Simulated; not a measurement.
# Sr2Fe2S2OF2: orbital moments and g values

What g values does Sr2Fe2S2OF2 have, along which axes, and how far do they hang on the level of theory?

Method: DFT, PBE+U, plane-wave PAW, PAW set soft_2, collinear spin, scalar-relativistic.

## (1) The starting structure

The structure is tetragonal, space group I4/mmm (No. 139). The conventional cell has a = 4.040 Å, b = 4.040 Å, c = 17.998 Å, α = 90.00°, β = 90.00°, γ = 90.00°. Nearest to Sr lie 4 F at 2.47 Å and 1 O at 3.08 Å and 4 S at 3.18 Å. Nearest to Fe lie 2 O at 2.02 Å and 4 S at 2.63 Å. S has 4 Fe at 2.63 Å and 4 Sr at 3.18 Å nearest. Nearest to F lie 4 Sr at 2.47 Å. Nearest to O lie 4 Fe at 2.02 Å and 2 Sr at 3.08 Å. Farther neighbours and most contacts between anions are not listed.

The structure is an entry of the Crystallography Open Database.

The 2 Fe moments of the cell that is run start parallel. In a paramagnet exchange averages the ions' tensors into one line, which the cell's tensor stands for; it tells nothing where the spins pair up instead.

## (2) Ground state and spin-orbit pass

One collinear run gives the spin density, also at the nuclei; a second pass then couples the two spin channels by spin-orbit coupling for several directions of the moment, which gives orbital moments and direction energies. U = 4 eV on Fe is meant to offset the tendency of semilocal functionals to spread the spin.

input.yaml reads:

```yaml
crystal:
  lattice:
    - [-2.02, 2.02, 8.999]
    - [2.02, -2.02, 8.999]
    - [2.02, 2.02, -8.999]
  atoms:
    - { symbol: Sr, position: [0.329, 0.329, 0.0] }
    - { symbol: Sr, position: [0.671, 0.671, 0.0] }
    - { symbol: Fe, position: [0.5, 0.0, 0.5], spin: 4.0 }
    - { symbol: Fe, position: [0.0, 0.5, 0.5], spin: 4.0 }
    - { symbol: S, position: [0.90619, 0.90619, 0.0] }
    - { symbol: S, position: [0.09381, 0.09381, 0.0] }
    - { symbol: F, position: [0.75, 0.25, 0.5] }
    - { symbol: F, position: [0.25, 0.75, 0.5] }
    - { symbol: O, position: [0.5, 0.5, 0.0] }
magnetization:
  spin_polarized: true
kpoints:
  mp_grid: { grid: [6, 6, 6] }
scf:
  lower_state_search: "off"
  occupations: { method: fermi_dirac, width: 0.01 }
hamiltonian:
  xc: pbe
  hubbard: [{ species: Fe, l: d, u_eff: 4 }]
output:
  efg:
    contact_densities: true
    quadrupole_moments_barn: { Sr: 0.305, S: -0.0694, O: -0.02558 }
  forces: true
  eigenstates:
    nscf_kmesh: { grid: [6, 6, 6] }
    top_band: c72
    magnetocrystalline_anisotropy:
      directions:
# [... lines on directions and stored grids left out ...]
```

On the command line:

```bash
dft run input.yaml --threads 2 --pin off --max-ram 5120MiB --backend cpu --events-out ev --progress --plain --runs-dir out
```

Numbers of over 12 decimals in the logs are rounded to 6 here.

Output:

```text
basis.fft_grid_basis auto: the FFT boxes are laid along the combinations [[1, -1, 0], [0, 1, 0], [1, 0, 1]] of the cell's own vectors, 5.713, 9.442 and 4.040 Å long. The dense box has 40×64×30 points. Along the cell's own vectors, as sized, it would have 64×64×64, 3.41 times as many. Of the 16 symmetry operations that the crystal satisfies within crystal.symmetry.tolerance (time reversal apart; of a slab, those that  [...]
[...]
Sr: output.efg is read without spin–orbit coupling, which moves field gradients at and beside such atoms by some per cent and up to a factor of two; PAW files take it under magnetization.noncollinear and magnetization.spin_orbit
Engine: dft, x86_64-unknown-linux-gnu
Pseudopotentials: kind: paw
Pseudopotential: Sr, paw, valence charge 10, recommended cutoff 420 eV (normal), Sr.paw
Pseudopotential: Fe, paw, valence charge 16, recommended cutoff 420 eV (normal), Fe.paw
Pseudopotential: S, paw, valence charge 6, recommended cutoff 420 eV (normal), S.paw
Pseudopotential: F, paw, valence charge 7, recommended cutoff 420 eV (normal), F.paw
Pseudopotential: O, paw, valence charge 6, recommended cutoff 420 eV (normal), O.paw
Functional definition: PBE
  parameter kappa = 0.804
  parameter beta = 0.066725
  exchange = pbe_x(kappa = kappa, mu = beta*pi^2/3)
  correlation = pbe_c(beta = beta)
Crystal: 9 atoms, lattice volume = 146.878 Å³
Basis set: ecut = 420 eV, 2899 PW (Γ), FFT grids on a1−a2, a2, a1+a3, exchange–correlation on 80×128×60 points (8 copies of the dense FFT grid, shifted against one another)
Bands: 56, of which v1, the nominal top of the filled ones, is band 42 counted from 1 (41 counted from 0)
Symmetry: 16 space group operations
Space group: I4/mmm (ITA 139), of the structure as read, at distance tolerance 5.3e-5 Å
Magnetic group: BNS 139.531 (UNI 1191), of the structure as read, at distance tolerance 5.3e-5 Å
k-points: 30 of 216
Non-local potential: Sr, projectors of the file, l = 0: 3, l = 1: 2, l = 2: 2
Non-local potential: Fe, projectors of the file, l = 0: 3, l = 1: 2, l = 2: 3, l = 3: 1
Non-local potential: S, projectors of the file, l = 0: 2, l = 1: 2, l = 2: 2
Non-local potential: F, projectors of the file, l = 0: 2, l = 1: 2, l = 2: 1
Non-local potential: O, projectors of the file, l = 0: 2, l = 1: 2, l = 2: 1
PAW form: soft (Blöchl's): semilocal exchange-correlation on the pseudo side does not see the compensation charge
PAW one-centre angular grid: Sr, 110 points (default); XC on 64 Gauss nodes
PAW one-centre angular grid: Fe, 590 points (default); XC on 64 Gauss nodes
PAW one-centre angular grid: S, 110 points (default); XC on 64 Gauss nodes
PAW one-centre angular grid: F, 110 points (default); XC on 64 Gauss nodes
PAW one-centre angular grid: O, 110 points (default); XC on 64 Gauss nodes
Initial density: superposition of atomic densities (chi_scale 0.1, normalization cell, long waves kept whole (reshape's long-wave potential 1.97 eV rms))
Starting moments: Σ|m| = 8 μB on 2 of 9 sites
Initial wavefunctions: pseudopotential atomic-orbital guess
Functional: x = pbe(κ = 0.804, μ = 0.219515), c = pbe(β = 0.066725)
SCF iter   1: F=—  HF=-20127.958235 eV  |F-HF|=—  |Δ(HF+E_count)|=         —  Δρ=4.53e-1 (↑2.62e-1 ↓4.53e-1)  dr2=1.77e3  dr2_m=3.59e1  M=0.663 μB ∫|m|=0.746 μB  β_m=0.30  ethr=3.10e-3  ⟨swp⟩=9.9  Hψ=16960  notcnv=0  defer=4
preconditioner: auto → Kerker (q_TF=auto, 2.486 Å⁻¹)  [metal: Δε(μ)=0.005 eV  Ē_g=13.781 eV  σ=0.010 eV  W_gap=0.12  n_scr=42 (ndim 8)  ℏωp=24.5 eV  f_vac=0.000  D(μ)=10.89/eV (n_scr^D=138)]
spin=Collinear: Kerker preconditioning applied to the charge; magnetization (m = ρ↑ − ρ↓) channel mixes plain (no charge-response kernel on spin).
SCF iter   2: F=—  HF=-20060.540725 eV  |F-HF|=—  |Δ(HF+E_count)|=    6.74e1  Δρ=1.34e-1 (↑1.34e-1 ↓1.27e-1)  dr2=6.10e1  dr2_m=1.97e-1  M=8.027 μB ∫|m|=8.142 μB  β_m=0.30  ethr=3.10e-3  ⟨swp⟩=5.1  Hψ=10868  notcnv=0  defer=452
SCF iter   3: F=—  HF=-20048.109263 eV  |F-HF|=—  |Δ(HF+E_count)|=    1.24e1  Δρ=6.28e-2 (↑5.43e-2 ↓6.28e-2)  dr2=1.59e1  dr2_m=1.80e-1  M=8.000 μB ∫|m|=8.046 μB  β_m=0.30  ethr=3.10e-3  ⟨swp⟩=4.6  Hψ=8491  notcnv=0  defer=365
Mixer restart at iter 3: flushing history
spin-set hold released at iteration 3 (the charge has settled, or the pull on large starting moments outlasts its swing): the magnetisation degrees of freedom join the quasi-Newton model from the next iteration; the mixer history was flushed
SCF iter   4: F=—  HF=-20046.074189 eV  |F-HF|=—  |Δ(HF+E_count)|=    2.04e0  Δρ=3.17e-2 (↑2.24e-2 ↓3.17e-2)  dr2=7.39e0  dr2_m=1.58e-1  M=8.000 μB ∫|m|=8.031 μB  β_m=0.42  ethr=3.10e-3  ⟨swp⟩=2.7  Hψ=6928  notcnv=0  defer=400
SCF iter   5: F=—  HF=-20045.920260 eV  |F-HF|=—  |Δ(HF+E_count)|=   1.54e-1  Δρ=2.06e-2 (↑9.96e-3 ↓2.06e-2)  dr2=4.74e0  dr2_m=1.20e-1  M=7.999 μB ∫|m|=8.037 μB  β_m=0.64  ethr=3.10e-3  ⟨swp⟩=2.1  Hψ=6265  notcnv=0  defer=400
SCF iter   6: F=—  HF=-20046.256286 eV  |F-HF|=—  |Δ(HF+E_count)|=   3.36e-1  Δρ=1.22e-2 (↑1.12e-2 ↓1.22e-2)  dr2=2.19e0  dr2_m=1.01e-2  M=8.000 μB ∫|m|=8.033 μB  β_m=0.67  ethr=3.10e-3  ⟨swp⟩=3.6  Hψ=5601  notcnv=0  defer=400
SCF iter   7: F=—  HF=-20045.693611 eV  |F-HF|=—  |Δ(HF+E_count)|=   5.63e-1  Δρ=1.20e-2 (↑4.45e-3 ↓1.20e-2)  dr2=7.59e-1  dr2_m=4.52e-2  M=8.000 μB ∫|m|=8.030 μB  β_m=0.70  ethr=2.60e-3  ⟨swp⟩=3.7  Hψ=5452  notcnv=0  defer=374
SCF iter   8: F=—  HF=-20045.821901 eV  |F-HF|=—  |Δ(HF+E_count)|=   1.28e-1  Δρ=4.94e-3 (↑3.76e-3 ↓4.94e-3)  dr2=6.74e-1  dr2_m=4.69e-3  M=8.000 μB ∫|m|=8.027 μB  β_m=0.85  ethr=9.04e-4  ⟨swp⟩=2.4  Hψ=3587  notcnv=0  defer=373
SCF iter   9: F=—  HF=-20045.635324 eV  |F-HF|=—  |Δ(HF+E_count)|=   1.87e-1  Δρ=3.60e-3 (↑1.67e-3 ↓3.60e-3)  dr2=7.30e-2  dr2_m=3.64e-3  M=8.000 μB ∫|m|=8.023 μB  β_m=0.92  ethr=8.02e-4  ⟨swp⟩=4.5  Hψ=5221  notcnv=0  defer=371
SCF iter  10: F=—  HF=-20045.632176 eV  |F-HF|=—  |Δ(HF+E_count)|=   3.15e-3  Δρ=2.37e-3 (↑1.62e-3 ↓2.37e-3)  dr2=1.15e-2  dr2_m=1.11e-3  M=8.000 μB ∫|m|=8.025 μB  β_m=0.82  ethr=8.69e-5  ⟨swp⟩=5.8  Hψ=6698  notcnv=0  defer=368
SCF iter  11: F=—  HF=-20045.634353 eV  |F-HF|=—  |Δ(HF+E_count)|=   2.18e-3  Δρ=6.77e-4 (↑4.14e-4 ↓6.77e-4)  dr2=1.44e-3  dr2_m=9.66e-5  M=8.000 μB ∫|m|=8.026 μB  β_m=0.85  ethr=1.37e-5  ⟨swp⟩=3.6  Hψ=5822  notcnv=0  defer=368
SCF iter  12: F=—  HF=-20045.634579 eV  |F-HF|=—  |Δ(HF+E_count)|=   2.26e-4  Δρ=2.16e-4 (↑2.03e-4 ↓2.16e-4)  dr2=1.68e-4  dr2_m=1.26e-5  M=8.000 μB ∫|m|=8.026 μB  β_m=0.92  ethr=1.72e-6  ⟨swp⟩=2.3  Hψ=5287  notcnv=0  defer=368
SCF iter  13: F=—  HF=-20045.634684 eV  |F-HF|=—  |Δ(HF+E_count)|=   1.05e-4  Δρ=1.17e-4 (↑8.83e-5 ↓1.17e-4)  dr2=3.18e-5  dr2_m=2.78e-6  M=8.000 μB ∫|m|=8.026 μB  β_m=0.92  ethr=2.00e-7  ⟨swp⟩=2.0  Hψ=5751  notcnv=0  defer=368
SCF iter  14: F=—  HF=-20045.634959 eV  |F-HF|=—  |Δ(HF+E_count)|=   2.75e-4  Δρ=5.41e-5 (↑3.54e-5 ↓5.41e-5)  dr2=6.97e-6  dr2_m=4.26e-7  M=8.000 μB ∫|m|=8.026 μB  β_m=0.93  ethr=3.78e-8  ⟨swp⟩=2.0  Hψ=5796  notcnv=0  defer=368
SCF iter  15: F=—  HF=-20045.634961 eV  |F-HF|=—  |Δ(HF+E_count)|=   1.68e-6  Δρ=2.46e-5 (↑1.55e-5 ↓2.46e-5)  dr2=1.22e-6  dr2_m=1.18e-7  M=8.000 μB ∫|m|=8.026 μB  β_m=0.97  ethr=8.29e-9  ⟨swp⟩=2.0  Hψ=5094  notcnv=0  defer=368
SCF iter  16: F=—  HF=-20045.634962 eV  |F-HF|=—  |Δ(HF+E_count)|=   6.36e-7  Δρ=1.35e-5 (↑1.15e-5 ↓1.35e-5)  dr2=5.21e-7  dr2_m=2.22e-8  M=8.000 μB ∫|m|=8.026 μB  β_m=0.92  ethr=1.45e-9  ⟨swp⟩=2.0  Hψ=5517  notcnv=0  defer=368
SCF iter  17: F=-20045.634962 eV  HF=-20045.634962 eV  |F-HF|=1.52e-8  |Δ(HF+E_count)|=   3.66e-8  Δρ=4.16e-6 (↑2.97e-6 ↓4.16e-6)  dr2=5.68e-8  dr2_m=3.33e-9  M=8.000 μB ∫|m|=8.026 μB  ethr=1.19e-10  ⟨swp⟩=17.9  Hψ=30487  notcnv=0
SCF 1 converged in 17 iterations: F = -20045.634962 eV  dr2 = 5.68e-8
  greatest PAW one-centre occupation: 1.004 electrons in one spin orbital (limit 2), on the Fe atom at site 3 (counted from 0), in its partial waves of l = 1
NSCF: frozen V_eff on 30 k-points
Magnetocrystalline anisotropy: 0 of 30 k-points coupled
Magnetocrystalline anisotropy: 30 of 30 k-points coupled
SCF converged after 17 iterations
Magnetization: 8.0000 μB (46.0000 up, 38.0000 down)
Absolute magnetization: 8.0252 μB (∫|ρ↑−ρ↓|, with the PAW one-centre terms)
Spin contamination: 0.0180 ħ² per cell (⟨S²⟩ above its minimum at these occupations)
Per-site moments (μB) at R_I (Å): [(0.0062995, 1.018970), (0.0062995, 1.018970), (3.303894, 0.83325), (3.303894, 0.83325), (0.130989, 1.085986), (0.130989, 1.085986), (0.00319362, 1.018970), (0.00319362, 1.018970), (0.206920, 0.83325)]
Free energy (F): -20045.634962 eV
Harris-Foulkes:  -20045.634962 eV  (|F-HF|=1.52e-8)
Internal energy: -20045.634962 eV  (E = F + TS)
E sigma→0 (E₀):  -20045.634962 eV
Fermi energy:    9.444914 eV
[...]
--- Forces (eV/Å), atoms counted from 1 ---
  atom   1  Sr     0.00000000     0.00000000     0.05688358
  atom   2  Sr     0.00000000    -0.00000000    -0.05688358
  atom   3  Fe     0.00000000     0.00000000     0.00000000
  atom   4  Fe     0.00000000    -0.00000000     0.00000000
  atom   5  S     -0.00000000    -0.00000000    -0.21656476
  atom   6  S     -0.00000000    -0.00000000     0.21656476
  atom   7  F      0.00000000     0.00000000     0.00000000
  atom   8  F      0.00000000     0.00000000     0.00000000
  atom   9  O      0.00000000     0.00000000     0.00000000
  max |Σ_I F_I| component: 1.11e-16 eV/Å
--- PAW observables at the nuclei: V_zz in 10²¹ V/m², potentials from the cell's mean, atoms counted from 1 ---
[...]
atom   2  Sr V_zz =    +1.060997   η = 0.0000   by run symmetry: allowed   C_q = +7.8247 MHz
            electrostatic potential = -5510.199646 V   contact ρ = 401062.886397 e/Å³   contact ρ_s (e/Å³): all electrons +0.343382, valence +0.341934
  atom   3  Fe V_zz =   +12.173115   η = 0.0403   by run symmetry: allowed
            electrostatic potential = -3203.922979 V   contact ρ = 100560.610862 e/Å³   contact ρ_s (e/Å³): all electrons -2.906567, valence +5.605658
  atom   4  Fe V_zz =   +12.173115   η = 0.0403   by run symmetry: allowed
            electrostatic potential = -3203.922979 V   contact ρ = 100560.610862 e/Å³   contact ρ_s (e/Å³): all electrons -2.906567, valence +5.605658
  atom   5  S  V_zz =    -3.342747   η = 0.0000   by run symmetry: allowed   C_q = +5.6094 MHz
            electrostatic potential = -1636.045244 V   contact ρ = 19765.747963 e/Å³   contact ρ_s (e/Å³): all electrons +1.519930, valence +1.533938
  atom   6  S  V_zz =    -3.342747   η = 0.0000   by run symmetry: allowed   C_q = +5.6094 MHz
            electrostatic potential = -1636.045244 V   contact ρ = 19765.747963 e/Å³   contact ρ_s (e/Å³): all electrons +1.519930, valence +1.533938
[...]
atom   9  O  V_zz =    -4.211339   η = 0.0000   by run symmetry: allowed   C_q = +2.6048 MHz
            electrostatic potential = -624.014579 V   contact ρ = 2156.905359 e/Å³   contact ρ_s (e/Å³): all electrons +1.945833, valence +2.224953
--- Band table (eV; the first three rows and the last of 60) ---
[...]
Occupation matrices written to <dir>
```

Run time: 88 s. Hardware: 2 threads of Intel Xeon 6975P-C (Granite Rapids), shared host; peak memory 1.1 GiB.

The cell carries 8.00 μB, S = 2 on each ion. Fe (atom 3) has 2 O at 2.02 Å round it and 3.30 μB in its sphere.

The spin-orbit pass, by direction of the magnetisation (its table summed over the atoms):

```
direction  energy (meV)  orbital moment (μB)  on atom 4 (μB)
  [1 0 0]        0.0000               0.1685          0.0686
  [0 1 0]        0.0000               0.1685          0.1003
  [0 0 1]        1.4279               0.1558          0.0757
  [1 1 0]        0.0008               0.1685          0.0844
  [1 0 1]        0.7221               0.1620          0.0720
  [0 1 1]        0.7221               0.1620          0.0880
  [1 1 1]        0.4836               0.1641          0.0814
```

With g(n) = 2.0023 + L(n)/S, L and S summed over the cell's ions (S = 4), fitted to a symmetric tensor and averaged over the point group, the principal values are:

| g | axis x | axis y | axis z |
| --- | --- | --- | --- |
| 2.0413 | 0.00 | 0.00 | 1.00 |
| 2.0444 | 0.00 | 1.00 | 0.00 |
| 2.0444 | 1.00 | 0.00 | 0.00 |

One ion alone (atom 4, its own sphere) gives 2.037, 2.040, 2.052. The cell's tensor averages over ions whose axes differ and adds the ligands' share.

The direction energies per ion, fitted to a tensor and divided by S(S − 1/2), give D = +1.92 cm⁻¹ (+57.5 GHz).

Isotropic hyperfine couplings from the spin density at the nuclei:

| atom | nucleus | atoms with this value | A_iso (MHz) |
| --- | --- | --- | --- |
| 9 | ¹⁷O | 1 | -43.6 |
| 5 | ³³S | 2 | 19.3 |
| 3 | ⁵⁷Fe | 2 | -15.6 |
| 7 | ¹⁹F | 2 | 5.1 |
| 1 | ⁸⁷Sr | 2 | -2.5 |

The ion's own value rests on core polarisation and comes out too small in this program at this level.

## (3) Levels and settings side by side

No level is known beforehand to be right for these quantities, so numerical settings are varied. Left out: PBE and LDA, where the moment isn't a whole number. Also left out: PBE+U Fe 2 eV, where the gap closes (under 0.06 eV), so that a single-ion reading fails.

Times are on 2 threads of Intel Xeon 6975P-C (Granite Rapids), shared host.

| run | mesh | time | moment (μB) | g₁ | g₂ | g₃ | D (MHz) | A_iso ⁵⁷Fe (MHz) | A_iso ¹⁷O (MHz) |
| --- | --- | --- | --- | --- | --- | --- | --- | --- | --- |
| PBE+U Fe 4 eV | 6×6×6 | 88 s | 4.00 | 2.0413 | 2.0444 | 2.0444 | 57542 | -15.6 | -43.6 |
| PBE+U Fe 4 eV, coarser mesh | 4×4×4 | 65 s | 4.00 | 2.0407 | 2.0445 | 2.0445 | 58870 | -15.6 | -43.6 |

## (4) What came out

```json
{
  "spin": "S = 2 on Fe, 2 O at 2.02 Å",
  "g": "⊥ 2.0444, ∥ 2.0413",
  "D": "+1.92 cm⁻¹ (+57.5 GHz)",
  "A_iso on O, atom 9": "-43.6 MHz (¹⁷O)",
  "A_iso on S, atom 5": "19.3 MHz (³³S)",
  "A_iso on Fe, atom 3": "-15.6 MHz (⁵⁷Fe)",
  "A_iso on F, atom 7": "5.1 MHz (¹⁹F)"
}
```

What this shows: As a paramagnet of local spins, Sr2Fe2S2OF2 has S = 2 on each ion and g = ⊥ 2.0444, ∥ 2.0413, with D = +1.92 cm⁻¹ (+57.5 GHz) (PBE+U Fe 4 eV); the run puts the contact coupling on Fe at -16 MHz. The shift is positive: in a shell more than half full the orbital moment adds to the spin. D > 0: the spin prefers the plane across the main axis. The run with coarser mesh moves g by 0.0006. Orbital moments are counted in the atomic spheres alone. The contact coupling of a d ion comes from core polarisation, which the runs underestimate, at times by more than half, by the functional and perhaps by the program's treatment of the core; the orbital part of the hyperfine coupling isn't included. The parallel pattern is a device, not a claim about the crystal's order. In it the couplings also hold the fields sent by neighbouring ions, which cancel in part in other patterns, so they aren't those of a dilute ion. In a concentrated magnet the direction energies also hold anisotropic exchange.

[Logs are printed without paths, hosts, clocks, repeated set-up lines and the standing remarks that a program may print on its own settings, such as how far it seeks lower states.]

[Hosts, paths, dates, database ids (printed as entryN), source tags and the programs' standing remarks are cut or masked in the printed files.]

[A later check with an all-electron program, on Mn²⁺ in one crystal, gave about the same coupling, so for Mn the shortfall against experiment is probably not the program's treatment of the core; other ions were not checked so.]
